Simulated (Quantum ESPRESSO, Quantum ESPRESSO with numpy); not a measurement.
## CuCl: Seebeck coefficient, 300 K against p-type doping, fitted and tested on a withheld row

System: CuCl, 1 Cu and 1 Cl in the cell, space group F-43m. Cell as run: a = 3.678, b = 3.678, c = 3.678 Å, angles 60.0, 60.0, 60.0°, 2 atoms. From the study “CuCl: band edges, effective masses and transport”.

Method: DFT LDA, scalar-relativistic, plane waves, GBRV ultrasoft pseudopotentials (Quantum ESPRESSO 7.5). Settings shared by all rows: cutoff 45 Ry. Semilocal functionals usually give gaps that are too small, and light masses that are too light along with them. Without spin–orbit coupling the valence top is threefold; the coupling would split off one band and change the heavy-hole masses. If the crystal is layered, the relaxed spacing and all that follows from it lack the dispersion forces that bind the layers.

Mean of the diagonal.

Computed values, one withheld:

| p-type doping (cm⁻³) | Seebeck coefficient, 300 K (μV/K) |
| --- | --- |
| 1.000e17 | 859.9 |
| 1.000e18 | ? |
| 3.000e18 | 566.9 |
| 1.000e19 | 463.4 |
| 3.000e19 | 369.3 |
| 1.000e20 | 267.9 |
| 3.000e20 | 180.0 |
| 1.000e21 | 99.5 |

**Question.** What Seebeck coefficient, 300 K should the row at p-type doping = 1.000e18 cm⁻³ hold? Fit a suitable law to the other rows.

**Law.** For a non-degenerate semiconductor the Seebeck coefficient moves by (k/e) ln 10 = 198 μV/K for each decade of carriers, a straight line in log10 n. Only rows with |S| over 200 μV/K (a picked bound, near the onset of degeneracy) and past any maximum of |S| are used. In symbols, S = c0 + c1 log10 n, with Seebeck coefficient, 300 K in μV/K.

**Fit.** Least squares on 5 rows: the means are 18.7908 for log10 n and 505.48 for the value; the sums about the means are Sxx = 5.28223 and Sxy = -1043.5. So c1 = Sxy/Sxx = -197.549 and c0 = 505.48 − c1 × 18.7908 = 4217.58.

| p-type doping (cm⁻³) | log10 n | computed | fit | computed − fit |
| --- | --- | --- | --- | --- |
| 1.000e17 | 17 | 859.9 | 859.25 | 0.65 |
| 3.000e18 | 18.477 | 566.9 | 567.47 | -0.57 |
| 1.000e19 | 19 | 463.4 | 464.15 | -0.75 |
| 3.000e19 | 19.477 | 369.3 | 369.92 | -0.62 |
| 1.000e20 | 20 | 267.9 | 266.60 | 1.30 |

The slope is -198 μV/K a decade, 100 % of the non-degenerate 198.

**Prediction.** At p-type doping = 1.000e18 cm⁻³, log10 n = 18, so the law predicts 661.70 μV/K. The computed value is 661.5 μV/K, 0.20 below the prediction (under 0.1 % of it). The row lies between fitted rows, so this is an interpolation. The miss is smaller than the rms residual of the fit, 0.82.

Measured cost of this study's runs, whether or not they are used above (Quantum ESPRESSO's pw.x, LDA, CuCl, 2 atoms, cutoff 45 Ry), all on 4 MPI ranks of Intel Xeon Platinum 8488C (Sapphire Rapids), shared host:

| run | k-mesh | dense mesh | runs | wall time |
| --- | --- | --- | --- | --- |
| SCF | 6×6×6 | – | 1 | 4.2 s |
| cell relaxation | 12×12×12 | – | 1 | 3.5 min |
| SCF | 12×12×12 | – | 1 | 20 s |
| states at fixed density | 22×22×22 | 22×22×22 | 1 | 61 s |
| bands at fixed density | – | – | 2 | 4.6 to 7.6 s each |

Each time is that of one step. Some steps read the files of earlier runs, which need not all be listed here.

[Hosts, paths, dates, database ids (printed as entryN), source tags and the programs' standing remarks are cut or masked in the printed files.]
